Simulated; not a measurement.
# Collinear magnetic orders of Cr2Te3, part 2 of 2

Does Cr2Te3 prefer parallel or opposed moments?

Plane-wave spin-polarised DFT; first run at PBEsol with U = 3.5 eV on Cr d; each input names its own settings.

So far, largest site moment (μB): step 2 (order 1, typed as ferro ++++++++) 3.61; step 3 (run 2 (ferri ++−+−−−−)) 3.65; step 4 (run 3 (antiferro +−−+−+−+)) 3.64; step 5 (order 4, typed as antiferro q=(0,0,1/2) +−+−−++−+−+−−++−) 3.65.

## Step 6: Order 5, typed as antiferro q=(0,1/2,0) +−+−+−+−+−+−+−+−

To compare like with like, the orbital state of the lowest run so far is carried over.

The cell is doubled to 40 atoms to hold this order.

This run holds the same structure in another cell (b 6.814 → 13.628 Å, c 24.146 → 12.073 Å).

Contents of input.yaml:

```yaml
crystal:
  lattice:
    - [6.814, 0.0, 0.0]
    - [-6.814, 11.8021942028, 0.0]
    - [0.0, 0.0, 12.073]
  atoms:
    - { symbol: Cr, position: [0.3333333333, 0.3333333334, 0.25], spin: 3.0 }
    - { symbol: Cr, position: [0.3333333333, 0.8333333333, 0.25], spin: -3.0 }
    - { symbol: Cr, position: [0.6666666667, 0.1666666666, 0.75], spin: 3.0 }
    - { symbol: Cr, position: [0.6666666667, 0.6666666666, 0.75], spin: -3.0 }
    - { symbol: Cr, position: [0.0, 0.0, 0.0], spin: 3.0 }
    - { symbol: Cr, position: [0.0, 0.5, 0.0], spin: -3.0 }
    - { symbol: Cr, position: [0.0, 0.0, 0.5], spin: 3.0 }
    - { symbol: Cr, position: [0.0, 0.5, 0.5], spin: -3.0 }
[... 28 atom lines left out ...]
    - { symbol: Te, position: [0.3370666667, 0.4985166666, 0.872] }
    - { symbol: Te, position: [0.3370666667, 0.9985166666, 0.872] }
    - { symbol: Te, position: [0.6599666667, 0.3314666666, 0.872] }
    - { symbol: Te, position: [0.6599666667, 0.8314666666, 0.872] }
magnetization:
  spin_polarized: true
kpoints:
  mp_grid: { grid: [6, 3, 4] }
hamiltonian:
  xc: pbesol
  hubbard:
    occupation_matrices:
      a0_more:
        matrix:
          - [0.9704, 0.0, 0.0, 0.0, 0.0]
          - [0.0, 0.8515, 0.0, 0.0949, 0.0]
          - [0.0, 0.0, 0.8515, 0.0, -0.0949]
          - [0.0, 0.0949, 0.0, 0.8951, 0.0]
          - [0.0, 0.0, -0.0949, 0.0, 0.8951]
      a0_less:
        matrix:
          - [0.0752, 0.0, 0.0, 0.0, 0.0]
          - [0.0, 0.139, 0.0, -0.0659, 0.0]
          - [0.0, 0.0, 0.139, 0.0, 0.0659]
          - [0.0, -0.0659, 0.0, 0.1045, 0.0]
          - [0.0, 0.0, 0.0659, 0.0, 0.1045]
      a1_more:
        matrix:
          - [0.9704, 0.0, 0.0, 0.0, 0.0]
          - [0.0, 0.8515, 0.0, 0.0949, 0.0]
          - [0.0, 0.0, 0.8515, 0.0, -0.0949]
          - [0.0, 0.0949, 0.0, 0.8951, 0.0]
          - [0.0, 0.0, -0.0949, 0.0, 0.8951]
      a1_less:
        matrix:
          - [0.0752, 0.0, 0.0, 0.0, 0.0]
          - [0.0, 0.139, 0.0, -0.0659, 0.0]
          - [0.0, 0.0, 0.139, 0.0, 0.0659]
          - [0.0, -0.0659, 0.0, 0.1045, 0.0]
          - [0.0, 0.0, 0.0659, 0.0, 0.1045]
      a2_more:
        matrix:
          - [0.9831, 0.0, 0.0, 0.0, 0.0]
          - [0.0, 0.8113, 0.0, -0.1094, -0.0138]
          - [0.0, 0.0, 0.8113, -0.0138, 0.1094]
          - [0.0, -0.1094, -0.0138, 0.9095, 0.0]
          - [0.0, -0.0138, 0.1094, 0.0, 0.9095]
      a2_less:
        matrix:
          - [0.0419, 0.0, 0.0, 0.0, 0.0]
          - [0.0, 0.1323, 0.0, 0.065, 0.0083]
          - [0.0, 0.0, 0.1323, 0.0083, -0.065]
          - [0.0, 0.065, 0.0083, 0.0867, 0.0]
          - [0.0, 0.0083, -0.065, 0.0, 0.0867]
      a3_more:
        matrix:
          - [0.9831, 0.0, 0.0, 0.0, 0.0]
          - [0.0, 0.8113, 0.0, -0.1094, 0.0138]
          - [0.0, 0.0, 0.8113, 0.0138, 0.1094]
          - [0.0, -0.1094, 0.0138, 0.9095, 0.0]
          - [0.0, 0.0138, 0.1094, 0.0, 0.9095]
      a3_less:
        matrix:
          - [0.0419, 0.0, 0.0, 0.0, 0.0]
          - [0.0, 0.1323, 0.0, 0.065, -0.0083]
          - [0.0, 0.0, 0.1323, -0.0083, -0.065]
          - [0.0, 0.065, -0.0083, 0.0867, 0.0]
          - [0.0, -0.0083, -0.065, 0.0, 0.0867]
      a4_more:
        matrix:
          - [0.9778, 0.0, 0.0, 0.0, 0.0]
          - [0.0, 0.8066, 0.0, -0.1191, 0.008]
          - [0.0, 0.0, 0.8066, 0.008, 0.1191]
          - [0.0, -0.1191, 0.008, 0.9033, 0.0]
          - [0.0, 0.008, 0.1191, 0.0, 0.9033]
      a4_less:
        matrix:
          - [0.0549, 0.0, 0.0, 0.0, 0.0]
          - [0.0, 0.1542, 0.0, 0.0733, -0.0047]
          - [0.0, 0.0, 0.1542, -0.0047, -0.0733]
          - [0.0, 0.0733, -0.0047, 0.1008, 0.0]
          - [0.0, -0.0047, -0.0733, 0.0, 0.1008]
      a5_more:
        matrix:
          - [0.9778, 0.0, 0.0, 0.0, 0.0]
          - [0.0, 0.8066, 0.0, -0.1191, -0.008]
          - [0.0, 0.0, 0.8066, -0.008, 0.1191]
          - [0.0, -0.1191, -0.008, 0.9033, 0.0]
          - [0.0, -0.008, 0.1191, 0.0, 0.9033]
      a5_less:
        matrix:
          - [0.0549, 0.0, 0.0, 0.0, 0.0]
          - [0.0, 0.1542, 0.0, 0.0733, 0.0047]
          - [0.0, 0.0, 0.1542, 0.0047, -0.0733]
          - [0.0, 0.0733, 0.0047, 0.1008, 0.0]
          - [0.0, 0.0047, -0.0733, 0.0, 0.1008]
      a6_more:
        matrix:
          - [0.9778, 0.0, 0.0, 0.0, 0.0]
          - [0.0, 0.8066, 0.0, -0.1191, 0.008]
          - [0.0, 0.0, 0.8066, 0.008, 0.1191]
          - [0.0, -0.1191, 0.008, 0.9033, 0.0]
          - [0.0, 0.008, 0.1191, 0.0, 0.9033]
      a6_less:
        matrix:
          - [0.0549, 0.0, 0.0, 0.0, 0.0]
          - [0.0, 0.1542, 0.0, 0.0733, -0.0047]
          - [0.0, 0.0, 0.1542, -0.0047, -0.0733]
          - [0.0, 0.0733, -0.0047, 0.1008, 0.0]
          - [0.0, -0.0047, -0.0733, 0.0, 0.1008]
      a7_more:
        matrix:
          - [0.9778, 0.0, 0.0, 0.0, 0.0]
          - [0.0, 0.8066, 0.0, -0.1191, -0.008]
          - [0.0, 0.0, 0.8066, -0.008, 0.1191]
          - [0.0, -0.1191, -0.008, 0.9033, 0.0]
          - [0.0, -0.008, 0.1191, 0.0, 0.9033]
      a7_less:
        matrix:
          - [0.0549, 0.0, 0.0, 0.0, 0.0]
          - [0.0, 0.1542, 0.0, 0.0733, 0.0047]
          - [0.0, 0.0, 0.1542, 0.0047, -0.0733]
          - [0.0, 0.0733, 0.0047, 0.1008, 0.0]
          - [0.0, 0.0047, -0.0733, 0.0, 0.1008]
    sites:
      - { site: 0, l: d, u_eff: 3.5, starting_ns: [{ spin: up, occupation_matrix: a0_more }, { spin: down, occupation_matrix: a0_less }] }
      - { site: 1, l: d, u_eff: 3.5, starting_ns: [{ spin: up, occupation_matrix: a0_less }, { spin: down, occupation_matrix: a0_more }] }
      - { site: 2, l: d, u_eff: 3.5, starting_ns: [{ spin: up, occupation_matrix: a1_more }, { spin: down, occupation_matrix: a1_less }] }
      - { site: 3, l: d, u_eff: 3.5, starting_ns: [{ spin: up, occupation_matrix: a1_less }, { spin: down, occupation_matrix: a1_more }] }
      - { site: 4, l: d, u_eff: 3.5, starting_ns: [{ spin: up, occupation_matrix: a2_more }, { spin: down, occupation_matrix: a2_less }] }
      - { site: 5, l: d, u_eff: 3.5, starting_ns: [{ spin: up, occupation_matrix: a2_less }, { spin: down, occupation_matrix: a2_more }] }
      - { site: 6, l: d, u_eff: 3.5, starting_ns: [{ spin: up, occupation_matrix: a3_more }, { spin: down, occupation_matrix: a3_less }] }
      - { site: 7, l: d, u_eff: 3.5, starting_ns: [{ spin: up, occupation_matrix: a3_less }, { spin: down, occupation_matrix: a3_more }] }
      - { site: 8, l: d, u_eff: 3.5, starting_ns: [{ spin: up, occupation_matrix: a4_more }, { spin: down, occupation_matrix: a4_less }] }
      - { site: 9, l: d, u_eff: 3.5, starting_ns: [{ spin: up, occupation_matrix: a4_less }, { spin: down, occupation_matrix: a4_more }] }
      - { site: 10, l: d, u_eff: 3.5, starting_ns: [{ spin: up, occupation_matrix: a5_more }, { spin: down, occupation_matrix: a5_less }] }
      - { site: 11, l: d, u_eff: 3.5, starting_ns: [{ spin: up, occupation_matrix: a5_less }, { spin: down, occupation_matrix: a5_more }] }
      - { site: 12, l: d, u_eff: 3.5, starting_ns: [{ spin: up, occupation_matrix: a6_more }, { spin: down, occupation_matrix: a6_less }] }
      - { site: 13, l: d, u_eff: 3.5, starting_ns: [{ spin: up, occupation_matrix: a6_less }, { spin: down, occupation_matrix: a6_more }] }
      - { site: 14, l: d, u_eff: 3.5, starting_ns: [{ spin: up, occupation_matrix: a7_more }, { spin: down, occupation_matrix: a7_less }] }
      - { site: 15, l: d, u_eff: 3.5, starting_ns: [{ spin: up, occupation_matrix: a7_less }, { spin: down, occupation_matrix: a7_more }] }
    projectors: ortho-atomic
scf:
  occupations: { method: fermi_dirac, width: 0.05 }
  lower_state_search: "off"
checkpoint:
  write: ground.run
  compress: false
  write_wavefunctions: false
  write_every: 100000
```

Started as:

```
$ dft run input.yaml --threads 32 --pin off --max-ram 92160MiB --backend cuda --events-out ev --progress --plain --runs-dir out --max-vram 78GiB
```

It took 13 s on 1 × NVIDIA GB200 with 32 threads of Arm Neoverse V2, shared host; peak memory 4.8 GiB; 3.4 min of CPU time.

The program warns that the typed orbital occupations were not kept in this run.

The run ends antiferromagnetic, with moments up to 3.60 μB, 24.4 meV an atom above the first run in free energy.

## Step 7: Ranking

Lowest of the starts tried; no proof of the ground state. Ranking, by row:

```
                           typed order        final state  order kept  energy over the lowest (meV an atom)  energy (meV a magnetic atom)  largest moment (μB)  net moment (μB a cell)  atoms
                        ferro ++++++++      ferromagnetic         yes                                     0                             0                3.608                   25.18     20
                    antiferro +--+-+-+  antiferromagnetic         yes                                 14.29                         35.72                 3.64                       0     20
antiferro q=(0,0,1/2) +-+--++-+-+--++-  antiferromagnetic         yes                                 19.21                         48.02                3.645                       0     40
antiferro q=(0,1/2,0) +-+-+-+-+-+-+-+-  antiferromagnetic         yes                                 24.43                         61.08                3.603                       0     40
                        ferri ++-+----      ferrimagnetic         yes                                 44.06                         110.2                3.649                  -5.351     20
```

## Step 8: Against a Heisenberg model

Couplings from a run on the lowest state (constrained moments), the nearest shells, then any above a tenth of the largest J:

```
 pair  distance (Å)  mean J (meV)  range within the shell (meV)
Cr–Cr          3.02         -1.99                             0
Cr–Cr          3.93          10.6                          0.77
Cr–Cr          4.96          6.23                          0.27
Cr–Cr          6.04          2.10                           3.8
```

With E = −Σ J e·e over ordered pairs, summed pair by pair out to 6.81 Å, the orders cost (meV a magnetic atom):

```
                           typed order  self-consistent  from the couplings
                        ferro ++++++++              0.0                 0.0
                    antiferro +--+-+-+             35.7                41.7
antiferro q=(0,0,1/2) +-+--++-+-+--++-             48.0                61.2
antiferro q=(0,1/2,0) +-+-+-+-+-+-+-+-             61.1                76.4
                        ferri ++-+----            110.2                83.8
```

## Step 9: Summary of results

| Quantity | Value |
| --- | --- |
| lowest state found | ferromagnetic (typed ferro ++++++++) |
| largest site moment in that state | 3.61 μB |
| net moment a cell in that state | 25.2 μB |
| next state | antiferromagnetic, 35.7 meV a magnetic atom higher |

In words: Of the runs that finished, the ferromagnetic state from the start «ferro ++++++++» lies lowest, with moments up to 3.61 μB, 36 meV a magnetic atom below the next, an antiferromagnetic state. The moments on Cr change by no more than 5 % between the orders, so they keep their size. A coupling run on the lowest state with moments reads a negative rotation (-25 meV a cell at q = (0.00, 0.00, -0.50) of its cell, a point of a coarse mesh), so another order, collinear or not, may lie lower; for orders in the ranking the self-consistent energies outweigh this reading. Some runs did not keep the orbital occupations they were started from; how far that moves their energies was not tested. The couplings rank the orders as the self-consistent runs do; the largest miss is 26.4 meV, on an order at 110 meV.

Caveats: Only free energies at a smearing of 0.05 eV are compared; with states at the Fermi level the differences shift at zero width. Only 5 distinct end states were reached, which is no proof of the ground state: further patterns and wavevectors are not in the ranking. The cell is a database entry; whether it is the phase that this substance takes at low temperature was not checked, so the results belong to this structure alone. This state has no gap, for one spin at least. Whether the real crystal is a metal was not checked: correlation or a distortion that this level or cell lacks can open a gap in such compounds, and a U can create order in a metal.

[Logs and program files are shortened in this print: banners, set-up blocks, solver, clock and traceback lines can be left out without a mark of their own.]

[Logs are printed without paths, hosts, clocks, repeated set-up lines and the standing remarks that a program may print on its own settings, such as how far it seeks lower states.]

[Hosts, paths, dates, database ids (printed as entryN), source tags and the programs' standing remarks are cut or masked in the printed files.]

[Where a cell is said to come from a database of computed structures, the database is the Materials Project.]
